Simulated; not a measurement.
# Al3GaN4 (Pm): V_N (site 1), q = +3

How does the lattice of Al3GaN4 (Pm) respond to V_N (site 1) at charge +3, and which states lie at the filling edge? The model is a cell of 96 host atoms with 1 N taken out.

Calculated with an electronic-structure code; plane-wave PAW DFT, PBEsol; relaxation and single points of a defect supercell at fixed charge in a uniform background.

In doubt: warnings of the run leave room for a lower electronic state, so energies may not be the lowest and differences between runs may mislead.

### 1. The structure

The cell holds 95 atoms: 36 Al, 12 Ga and 47 N. Its edges and angles: a = 10.087 Å, b = 9.390 Å, c = 10.836 Å, α = 90.0°, β = 90.0°, γ = 90.0°. It derives from Al3GaN4 (space group Pm). Nearest the centre at fractional (0.561, 0.500, 0.584): Al66 at 1.90 Å, Al90 at 1.90 Å, Al75 at 1.90 Å, Al73 at 1.91 Å, N23 at 3.07 Å, N32 at 3.09 Å, N48 at 3.09 Å, N95 at 3.09 Å. The cell carries charge +3.

Screening for the image-charge correction: ε∞ = (4.99, 4.79, 4.80), ε0 = (9.98, 8.63, 8.67), from a response run on this crystal (DFPT, PBEsol) at that run's own cell.

The cell's shortest repeat is 9.4 Å.

### 2. Relaxing the atoms, PBEsol

Random displacements of about 0.05 Å break the site symmetry at the start, so that the relaxation can reach a distorted minimum if there is one. Forces are taken at one point at (¼, ¼, ¼). The cell holds 3 electrons fewer than the neutral one, with a uniform background that keeps it neutral on the whole.

A first try with fixed occupations did not converge (80 cycles in all, 95 s). This run has a Fermi–Dirac width of 0.01 eV.

qp3.relax_smeared/input.yaml

```yaml
crystal:
  lattice:
    - [10.08692036, 0.0, 0.00025278]
    - [0.0, 9.39015678, 0.0]
    - [-0.00644816, 0.0, 10.83601904]
  atoms:
    - { symbol: Al, position: [0.25011429, 0.16666667, 0.08366547] }
    - { symbol: Al, position: [0.00045975, 0.16666667, 0.41740262] }
    - { symbol: Al, position: [0.00054363, 0.0, 0.16584607] }
    - { symbol: Ga, position: [0.24970976, 0.0, 0.33310101] }
    - { symbol: "N", position: [0.05558729, 0.0, 0.33316331] }
    - { symbol: "N", position: [0.06122767, 0.16666667, 0.08357752] }
    - { symbol: "N", position: [0.31256195, 0.16666667, 0.42009678] }
    - { symbol: "N", position: [0.31159516, 0.0, 0.16314772] }
    - { symbol: Al, position: [0.25011429, 0.16666667, 0.58366547] }
    - { symbol: Al, position: [0.00045975, 0.16666667, 0.91740262] }
    - { symbol: Al, position: [0.00054363, 0.0, 0.66584607] }
    - { symbol: Ga, position: [0.24970976, 0.0, 0.83310101] }
    - { symbol: "N", position: [0.05558729, 0.0, 0.83316331] }
    - { symbol: "N", position: [0.06122767, 0.16666667, 0.58357752] }
    - { symbol: "N", position: [0.31256195, 0.16666667, 0.92009678] }
    - { symbol: "N", position: [0.31159516, 0.0, 0.66314772] }
    - { symbol: Al, position: [0.25011429, 0.5, 0.08366547] }
    - { symbol: Al, position: [0.00045975, 0.5, 0.41740262] }
    - { symbol: Al, position: [0.00054363, 0.33333333, 0.16584607] }
    - { symbol: Ga, position: [0.24970976, 0.33333333, 0.33310101] }
    - { symbol: "N", position: [0.05558729, 0.33333333, 0.33316331] }
    - { symbol: "N", position: [0.06122767, 0.5, 0.08357752] }
    - { symbol: "N", position: [0.31256195, 0.5, 0.42009678] }
    - { symbol: "N", position: [0.31159516, 0.33333333, 0.16314772] }
    - { symbol: Al, position: [0.25011429, 0.5, 0.58366547] }
    - { symbol: Al, position: [0.00045975, 0.5, 0.91740262] }
    - { symbol: Al, position: [0.00054363, 0.33333333, 0.66584607] }
    - { symbol: Ga, position: [0.24970976, 0.33333333, 0.83310101] }
    - { symbol: "N", position: [0.05558729, 0.33333333, 0.83316331] }
    - { symbol: "N", position: [0.06122767, 0.5, 0.58357752] }
    - { symbol: "N", position: [0.31256195, 0.5, 0.92009678] }
    - { symbol: "N", position: [0.31159516, 0.33333333, 0.66314772] }
    - { symbol: Al, position: [0.25011429, 0.83333333, 0.08366547] }
    - { symbol: Al, position: [0.00045975, 0.83333333, 0.41740262] }
    - { symbol: Al, position: [0.00054363, 0.66666667, 0.16584607] }
    - { symbol: Ga, position: [0.24970976, 0.66666667, 0.33310101] }
    - { symbol: "N", position: [0.05558729, 0.66666667, 0.33316331] }
    - { symbol: "N", position: [0.06122767, 0.83333333, 0.08357752] }
    - { symbol: "N", position: [0.31256195, 0.83333333, 0.42009678] }
    - { symbol: "N", position: [0.31159516, 0.66666667, 0.16314772] }
    - { symbol: Al, position: [0.25011429, 0.83333333, 0.58366547] }
    - { symbol: Al, position: [0.00045975, 0.83333333, 0.91740262] }
    - { symbol: Al, position: [0.00054363, 0.66666667, 0.66584607] }
    - { symbol: Ga, position: [0.24970976, 0.66666667, 0.83310101] }
    - { symbol: "N", position: [0.05558729, 0.66666667, 0.83316331] }
    - { symbol: "N", position: [0.06122767, 0.83333333, 0.58357752] }
    - { symbol: "N", position: [0.31256195, 0.83333333, 0.92009678] }
    - { symbol: "N", position: [0.31159516, 0.66666667, 0.66314772] }
    - { symbol: Al, position: [0.75011429, 0.16666667, 0.08366547] }
    - { symbol: Al, position: [0.50045975, 0.16666667, 0.41740262] }
    - { symbol: Al, position: [0.50054363, 0.0, 0.16584607] }
    - { symbol: Ga, position: [0.74970976, 0.0, 0.33310101] }
    - { symbol: "N", position: [0.55558729, 0.0, 0.33316331] }
    - { symbol: "N", position: [0.56122767, 0.16666667, 0.08357752] }
    - { symbol: "N", position: [0.81256195, 0.16666667, 0.42009678] }
    - { symbol: "N", position: [0.81159516, 0.0, 0.16314772] }
    - { symbol: Al, position: [0.75011429, 0.16666667, 0.58366547] }
    - { symbol: Al, position: [0.50045975, 0.16666667, 0.91740262] }
    - { symbol: Al, position: [0.50054363, 0.0, 0.66584607] }
    - { symbol: Ga, position: [0.74970976, 0.0, 0.83310101] }
    - { symbol: "N", position: [0.55558729, 0.0, 0.83316331] }
    - { symbol: "N", position: [0.56122767, 0.16666667, 0.58357752] }
    - { symbol: "N", position: [0.81256195, 0.16666667, 0.92009678] }
    - { symbol: "N", position: [0.81159516, 0.0, 0.66314772] }
    - { symbol: Al, position: [0.75011429, 0.5, 0.08366547] }
    - { symbol: Al, position: [0.50045975, 0.5, 0.41740262] }
    - { symbol: Al, position: [0.50054363, 0.33333333, 0.16584607] }
    - { symbol: Ga, position: [0.74970976, 0.33333333, 0.33310101] }
    - { symbol: "N", position: [0.55558729, 0.33333333, 0.33316331] }
    - { symbol: "N", position: [0.56122767, 0.5, 0.08357752] }
    - { symbol: "N", position: [0.81256195, 0.5, 0.42009678] }
    - { symbol: "N", position: [0.81159516, 0.33333333, 0.16314772] }
    - { symbol: Al, position: [0.75011429, 0.5, 0.58366547] }
    - { symbol: Al, position: [0.50045975, 0.5, 0.91740262] }
    - { symbol: Al, position: [0.50054363, 0.33333333, 0.66584607] }
    - { symbol: Ga, position: [0.74970976, 0.33333333, 0.83310101] }
    - { symbol: "N", position: [0.55558729, 0.33333333, 0.83316331] }
    - { symbol: "N", position: [0.81256195, 0.5, 0.92009678] }
    - { symbol: "N", position: [0.81159516, 0.33333333, 0.66314772] }
    - { symbol: Al, position: [0.75011429, 0.83333333, 0.08366547] }
    - { symbol: Al, position: [0.50045975, 0.83333333, 0.41740262] }
    - { symbol: Al, position: [0.50054363, 0.66666667, 0.16584607] }
    - { symbol: Ga, position: [0.74970976, 0.66666667, 0.33310101] }
    - { symbol: "N", position: [0.55558729, 0.66666667, 0.33316331] }
    - { symbol: "N", position: [0.56122767, 0.83333333, 0.08357752] }
    - { symbol: "N", position: [0.81256195, 0.83333333, 0.42009678] }
    - { symbol: "N", position: [0.81159516, 0.66666667, 0.16314772] }
    - { symbol: Al, position: [0.75011429, 0.83333333, 0.58366547] }
    - { symbol: Al, position: [0.50045975, 0.83333333, 0.91740262] }
    - { symbol: Al, position: [0.50054363, 0.66666667, 0.66584607] }
    - { symbol: Ga, position: [0.74970976, 0.66666667, 0.83310101] }
    - { symbol: "N", position: [0.55558729, 0.66666667, 0.83316331] }
    - { symbol: "N", position: [0.56122767, 0.83333333, 0.58357752] }
    - { symbol: "N", position: [0.81256195, 0.83333333, 0.92009678] }
    - { symbol: "N", position: [0.81159516, 0.66666667, 0.66314772] }
  host:
    repeats: [2, 3, 2]
    atoms:
      - { symbol: Al, position: [0.50022857, 0.5, 0.16733093] }
      - { symbol: Al, position: [0.00091951, 0.5, 0.83480524] }
      # ... 6 more atoms of the perfect host
total_charge: 3
basis:
  ecutwfc: 420
  xc_grid: 2
hamiltonian:
  xc: pbesol
kpoints:
  mp_grid: { grid: [1, 1, 1], shift: [0.25, 0.25, 0.25] }
scf:
  occupations: { method: fermi_dirac, width: 0.01 }
  max_iter: 80
output:
  forces: true
  charged_corrections:
    epsilon: [4.99, 4.79, 4.8]
    static_epsilon: [9.98, 8.63, 8.67]
    defect_position: [0.561228, 0.5, 0.583578]
relax:
  f_tol: 0.02
  max_steps: 80
  random_displacement: { amplitude: 0.05, seed: 9608 }
checkpoint:
  write: "../qp3.relax_smeared.run"
  compress: false
  write_wavefunctions: true
  write_every: 100000
```

Run with:

```bash
dft run input.yaml --threads 4 --pin off --max-ram 7536MiB --backend cpu --events-out ev --progress --plain --runs-dir out
```

Numbers of over 12 decimals in the logs are rounded to 6 here.

Output:

```text
[... repeated set-up lines and file paths are left out, and long positions are rounded to six places ...]
Engine: dft, aarch64-unknown-linux-gnu
Pseudopotentials: kind: paw
Pseudopotential: Al, paw, valence charge 3, recommended cutoff 420 eV (normal), Al.paw
Pseudopotential: Ga, paw, valence charge 13, recommended cutoff 420 eV (normal), Ga.paw
Pseudopotential: N, paw, valence charge 5, recommended cutoff 420 eV (normal), N.paw
Functional definition: PBEsol
  exchange = pbesol_x
  correlation = pbesol_c
Crystal: 95 atoms, lattice volume = 1026.364 Å³
Basis set: ecut = 420 eV, 20007 PW (Γ), exchange–correlation on 144×128×150 points (8 copies of the dense FFT grid, shifted against one another)
Bands: 343, of which v1, the nominal top of the filled ones, is band 248 counted from 1 (247 counted from 0)
Symmetry: 1 space group operations
k-points: 1
Non-local potential: Al, projectors of the file, l = 0: 2, l = 1: 2, l = 2: 1
Non-local potential: Ga, projectors of the file, l = 0: 2, l = 1: 2, l = 2: 3, l = 3: 1
Non-local potential: N, projectors of the file, l = 0: 2, l = 1: 2, l = 2: 1
PAW form: soft (Blöchl's): semilocal exchange-correlation on the pseudo side does not see the compensation charge
PAW frozen core: Al, regenerated for the run's functional, and the local potential with it (the file was generated under x = pbe(κ = 0.804, μ = 0.219515), c = pbe(β = 0.066725))
PAW frozen core: Ga, regenerated for the run's functional, and the local potential with it (the file was generated under x = pbe(κ = 0.804, μ = 0.219515), c = pbe(β = 0.066725))
PAW frozen core: N, regenerated for the run's functional, and the local potential with it (the file was generated under x = pbe(κ = 0.804, μ = 0.219515), c = pbe(β = 0.066725))
PAW one-centre angular grid: Al, 110 points (default); XC on 64 Gauss nodes
PAW one-centre angular grid: Ga, 590 points (default); XC on 64 Gauss nodes
PAW one-centre angular grid: N, 110 points (default); XC on 64 Gauss nodes
Initial density: superposition of atomic densities (neutral atoms scaled as one to the charged cell's electrons: chi_scale 0, normalization atom), corrected by the library's trained network
Initial wavefunctions: pseudopotential atomic-orbital guess
Functional: x = pbesol(κ = 0.804, μ = 0.123457), c = pbesol(β = 0.046)
SCF iter   1: F=—  HF=-81729.240202 eV  |F-HF|=—  |Δ(HF+E_count)|=         —  Δρ=1.74e-2  dr2=1.10e1  ethr=1.77e-3  ⟨swp⟩=7.0  Hψ=1315  notcnv=0  defer=79
preconditioner: auto → Resta (q_TF=auto, 2.417 Å⁻¹)  ε∞=4.1  [insulator: Δε(μ)=0.358 eV  Ē_g=14.758 eV  σ=0.010 eV  W_gap=1.00  n_scr=252 (ndim 8)  ℏωp=25.8 eV  f_vac=0.000  D(μ)=0.00/eV (n_scr^D=0)  ε∞_Penn≈4.1]
SCF iter   2: F=—  HF=-81727.614026 eV  |F-HF|=—  |Δ(HF+E_count)|=    1.63e0  Δρ=7.09e-3  dr2=1.37e0  ethr=1.77e-3  ⟨swp⟩=3.0  Hψ=409  notcnv=0  defer=90
SCF iter   3: F=—  HF=-81727.364751 eV  |F-HF|=—  |Δ(HF+E_count)|=   2.49e-1  Δρ=3.39e-3  dr2=3.86e-1  ethr=2.77e-4  ⟨swp⟩=2.0  Hψ=257  notcnv=0  defer=90
SCF iter   4: F=—  HF=-81727.289281 eV  |F-HF|=—  |Δ(HF+E_count)|=   7.55e-2  Δρ=1.54e-3  dr2=2.02e-2  ethr=7.79e-5  ⟨swp⟩=3.0  Hψ=463  notcnv=0  defer=90
SCF iter   5: F=—  HF=-81727.284324 eV  |F-HF|=—  |Δ(HF+E_count)|=   4.96e-3  Δρ=3.74e-4  dr2=3.18e-3  ethr=4.07e-6  ⟨swp⟩=2.0  Hψ=505  notcnv=0  defer=90
SCF iter   6: F=—  HF=-81727.281882 eV  |F-HF|=—  |Δ(HF+E_count)|=   2.44e-3  Δρ=3.02e-4  dr2=5.64e-4  ethr=6.41e-7  ⟨swp⟩=2.0  Hψ=586  notcnv=0  defer=90
SCF iter   7: F=—  HF=-81727.281705 eV  |F-HF|=—  |Δ(HF+E_count)|=   1.77e-4  Δρ=6.49e-5  dr2=5.74e-5  ethr=1.14e-7  ⟨swp⟩=2.0  Hψ=350  notcnv=0  defer=90
SCF iter   8: F=-81727.281696 eV  HF=-81727.281698 eV  |F-HF|=2.42e-6  |Δ(HF+E_count)|=   7.26e-6  Δρ=2.19e-5  dr2=6.87e-6  ethr=2.02e-9  ⟨swp⟩=4.0  Hψ=860  notcnv=0
SCF 1 converged in 8 iterations: F = -81727.281696 eV  dr2 = 6.87e-6
  greatest PAW one-centre occupation: 0.996 electrons in one spin orbital (limit 2), on the Ga atom at site 3 (counted from 0), in its partial waves of l = 2
relax step   1: F+E_penalty+E_count = -81727.28169580 eV  Δ(F+E_penalty+E_count) = +0.000e0 eV  max|allowed force component| = 1.728e0 eV/Å  Δτ_max = 0.0000 Å  (8 SCF iters, dr2 threshold 1.00e-5 eV, accepted)
[... the SCF cycles and remarks between the steps are left out from here to the last step ...]
relax step   2: F+E_penalty+E_count = -81729.16044678 eV  Δ(F+E_penalty+E_count) = -1.879e0 eV  max|allowed force component| = 1.343e0 eV/Å  Δτ_max = 0.0920 Å  (10 SCF iters, dr2 threshold 1.00e-4 eV, accepted)
relax step   3: F+E_penalty+E_count = -81730.88332226 eV  Δ(F+E_penalty+E_count) = -1.723e0 eV  max|allowed force component| = 1.314e0 eV/Å  Δτ_max = 0.1954 Å  (7 SCF iters, dr2 threshold 1.00e-4 eV, accepted)
relax step   4: F+E_penalty+E_count = -81731.36029836 eV  Δ(F+E_penalty+E_count) = -4.770e-1 eV  max|allowed force component| = 4.483e-1 eV/Å  Δτ_max = 0.1957 Å  (6 SCF iters, dr2 threshold 1.00e-4 eV, accepted)
relax step   5: F+E_penalty+E_count = -81731.50913924 eV  Δ(F+E_penalty+E_count) = -1.488e-1 eV  max|allowed force component| = 2.652e-1 eV/Å  Δτ_max = 0.0506 Å  (6 SCF iters, dr2 threshold 2.34e-5 eV, accepted)
relax step   6: F+E_penalty+E_count = -81731.54651818 eV  Δ(F+E_penalty+E_count) = -3.738e-2 eV  max|allowed force component| = 3.069e-1 eV/Å  Δτ_max = 0.1274 Å  (6 SCF iters, dr2 threshold 8.19e-6 eV, accepted)
relax step   7: F+E_penalty+E_count = -81731.55899493 eV  Δ(F+E_penalty+E_count) = -1.248e-2 eV  max|allowed force component| = 8.770e-2 eV/Å  Δτ_max = 0.0243 Å  (6 SCF iters, dr2 threshold 3.30e-5 eV, accepted)
relax step   8: F+E_penalty+E_count = -81731.56041785 eV  Δ(F+E_penalty+E_count) = -1.423e-3 eV  max|allowed force component| = 1.615e-2 eV/Å  Δτ_max = 0.0055 Å  (6 SCF iters, dr2 threshold 6.28e-7 eV, accepted)
iter 1 solved again at ethr=3.02e-11 eV; its pass at ethr=3.10e-3 eV (dr2=1.50e-7 eV) is discarded
SCF iter   1: F=—  HF=-81731.562877 eV  |F-HF|=—  |Δ(HF+E_count)|=         —  Δρ=5.44e-6  dr2=1.83e-7  ethr=3.02e-11  ⟨swp⟩=2.0  Hψ=1202  notcnv=0  defer=89
SCF iter   2: F=—  HF=-81731.560418 eV  |F-HF|=—  |Δ(HF+E_count)|=   2.46e-3  Δρ=2.53e-6  dr2=4.32e-8  ethr=2.02e-11  ⟨swp⟩=2.0  Hψ=1097  notcnv=0
iter 3 did not close the SCF: its close was put off for the readings that it lacked (scf_convergence_deferred on its scf_iter line)
SCF iter   3: F=-81731.560418 eV  HF=-81731.560418 eV  |F-HF|=5.34e-9  |Δ(HF+E_count)|=   2.14e-9  Δρ=1.63e-6  dr2=1.89e-8  ethr=8.71e-12  ⟨swp⟩=1.0  Hψ=254  notcnv=0  defer=89
iter 4 did not close the SCF: its close was put off for the readings that it lacked (scf_convergence_deferred on its scf_iter line)
SCF iter   4: F=-81731.560418 eV  HF=-81731.560418 eV  |F-HF|=5.24e-10  |Δ(HF+E_count)|=  3.06e-10  Δρ=1.87e-7  dr2=8.29e-10  ethr=3.82e-12  ⟨swp⟩=2.0  Hψ=395  notcnv=0  defer=89
iter 5 did not close the SCF: its close was put off for the readings that it lacked (scf_convergence_deferred on its scf_iter line)
SCF iter   5: F=-81731.560418 eV  HF=-81731.560418 eV  |F-HF|=3.20e-10  |Δ(HF+E_count)|=  1.31e-10  Δρ=3.51e-7  dr2=6.60e-10  ethr=1.00e-12  ⟨swp⟩=3.0  Hψ=539  notcnv=0  defer=89
SCF iter   6: F=-81731.560418 eV  HF=-81731.560418 eV  |F-HF|=8.73e-11  |Δ(HF+E_count)|=  7.28e-11  Δρ=2.72e-7  dr2=3.88e-10  ethr=1.00e-12  ⟨swp⟩=1.0  Hψ=601  notcnv=0
SCF 9 converged in 6 iterations: F = -81731.560418 eV  dr2 = 3.88e-10
relax step   9: F+E_penalty+E_count = -81731.56041786 eV  Δ(F+E_penalty+E_count) = -7.596e-9 eV  max|allowed force component| = 1.617e-2 eV/Å  Δτ_max = 0.0000 Å  (6 SCF iters, accepted)
NSCF: frozen V_eff on 1 k-points
the band table was solved once a step of the walk had ended and its energy, with any forces and stress, was formed, with the checks that follow a solve (1511 applications of the Hamiltonian). They found nothing against the state; [...]
SCF converged after 6 iterations
Free energy (F): -81731.560418 eV
Harris-Foulkes:  -81731.560418 eV  (|F-HF|=8.73e-11)
Internal energy: -81731.560418 eV  (E = F + TS)
E sigma→0 (E₀):  -81731.560418 eV
Fermi energy:    8.379493 eV
--- Per-component energies (eV) ---
  E_band       = 217.846456
  E_kinetic    = 8506.162317
  E_local      = -38729.123274  (includes V_loc(G=0)·N_el)
  E_nonlocal   = 7662.214593
  E_hartree    = 17103.339024
  E_xc         = -5068.677177
  E_vxc        = -5361.549052  (∫ρ·V_xc dr)
  E_paw        = -45587.957166  (= ΣΔE_a)
  E_vpaw       = -6066.538918  (= ΣTr[D̂ρ^β])
  E_aug_tail   = 0.003423  (compensation charges beyond the density's cutoff)
  E_ewald      = -25629.887542
  E_core_change = 12.365383  (= ΣΔE_core)
  E_smearing   = -0.000000  (= −TS)
  E_closure    = 0.000000  (closes the sum)
  E_deformation_potential = 51.849377  (in the stress; not in F)
  Σ components = -81731.560418   (vs F -81731.560418, Δ=0.00e0)
--- Forces (eV/Å), atoms counted from 1 ---
  atom   1  Al     0.00128687    -0.00292188     0.00197003
  atom   2  Al    -0.00259587    -0.00268616    -0.00407163
  [... 20 atoms left out ...]
  atom  23  N     -0.00293186    -0.00070734    -0.00021115
  [... 8 atoms left out ...]
  atom  32  N     -0.00551006    -0.00051206    -0.00056308
  [... 15 atoms left out ...]
  atom  48  N     -0.00444141     0.00122366     0.00039048
  [... 17 atoms left out ...]
  atom  66  Al    -0.00341590     0.00081231    -0.00206821
  [... 4 atoms left out ...]
  atom  71  N      0.00697790     0.00059193     0.01616944
  [... 1 atom left out ...]
  atom  73  Al    -0.00263312     0.00169452     0.00021397
  [... 1 atom left out ...]
  atom  75  Al    -0.00213769    -0.00079965    -0.00066116
  [... 3 atoms left out ...]
  atom  79  N      0.00031649     0.01056554    -0.00674901
  [... 10 atoms left out ...]
  atom  90  Al    -0.00341062    -0.00063300     0.00253695
  [... 4 atoms left out ...]
  atom  95  N      0.00174986    -0.01165642    -0.00854505
  max |Σ_I F_I| component: 6.46e-5 eV/Å
--- Charged-cell corrections in eV (Makov–Payne, q = +3.000 e, ε = [9.980, 8.630, 8.670]) ---
  F (periodic)     = -81731.560418  (uncorrected; the corrections below are reported, never added to it)
  E_corr1          = +1.995180  (monopole, q²α_M/2ε̄L, of the cell on which ε is isotropic)
  F Makov-Payne    = -81729.565238  (F + E_corr1; no measured alignment; for a localised charge, not one spread in a band: unchecked)
  no potential alignment in this run, which stands beside a crystal: run the host's input off dft write-host-input, and read the two finished runs by dft place-levels (neither reads a slab, a wire or a sheet, whose cell leaves a vacuum)
--- Band table (eV) ---
  k-point 0: bands = ["-7.6086", "-7.2865", "-7.2394", "-7.1553", [... 335 left out ...] "17.3024", "17.3471", "17.3914", "17.4102"]
--- Relaxed structure (9 steps of the walk, 9 accepted, 0 SCFs on fresh bases) ---
  F+E_penalty+E_count = -81731.56041786 eV   max|allowed force component| = 1.617e-2 eV/Å
  atoms:
    - { symbol: Al, position: [0.249848, 0.166190, 0.084269] }
    - { symbol: Al, position: [-0.000936, 0.165995, 0.416972] }
    [... 20 atoms left out ...]
    - { symbol: N, position: [0.308309, 0.500404, 0.421560] }
    [... 8 atoms left out ...]
    - { symbol: N, position: [0.307113, 0.334487, 0.663470] }
    [... 15 atoms left out ...]
    - { symbol: N, position: [0.307091, 0.666136, 0.663507] }
    [... 17 atoms left out ...]
    - { symbol: Al, position: [0.483700, 0.500420, 0.380028] }
    [... 4 atoms left out ...]
    - { symbol: N, position: [0.813412, 0.500378, 0.416948] }
    [... 1 atom left out ...]
    - { symbol: Al, position: [0.813081, 0.500286, 0.584385] }
    [... 1 atom left out ...]
    - { symbol: Al, position: [0.484131, 0.298779, 0.684780] }
    [... 3 atoms left out ...]
    - { symbol: N, position: [0.813117, 0.330795, 0.665846] }
    [... 10 atoms left out ...]
    - { symbol: Al, position: [0.484120, 0.701855, 0.684741] }
    [... 4 atoms left out ...]
    - { symbol: N, position: [0.813073, 0.669809, 0.665839] }
```

Wall time 2.9 min (4 threads of Arm Neoverse V1, shared host); peak memory 2.1 GiB.

(Part 1 of 2 ends here.)

[Logs are printed without paths, hosts, clocks, repeated set-up lines and the standing remarks that a program may print on its own settings, such as how far it seeks lower states.]

[Hosts, paths, dates, database ids (printed as entryN), source tags and the programs' standing remarks are cut or masked in the printed files.]

[A defect's name tells the site on which it was built; relaxed atoms can leave that site.]

[For some hosts the program warned that the k-mesh of the response run may be too coarse for force constants and the static dielectric constant; such warnings are not shown here.]
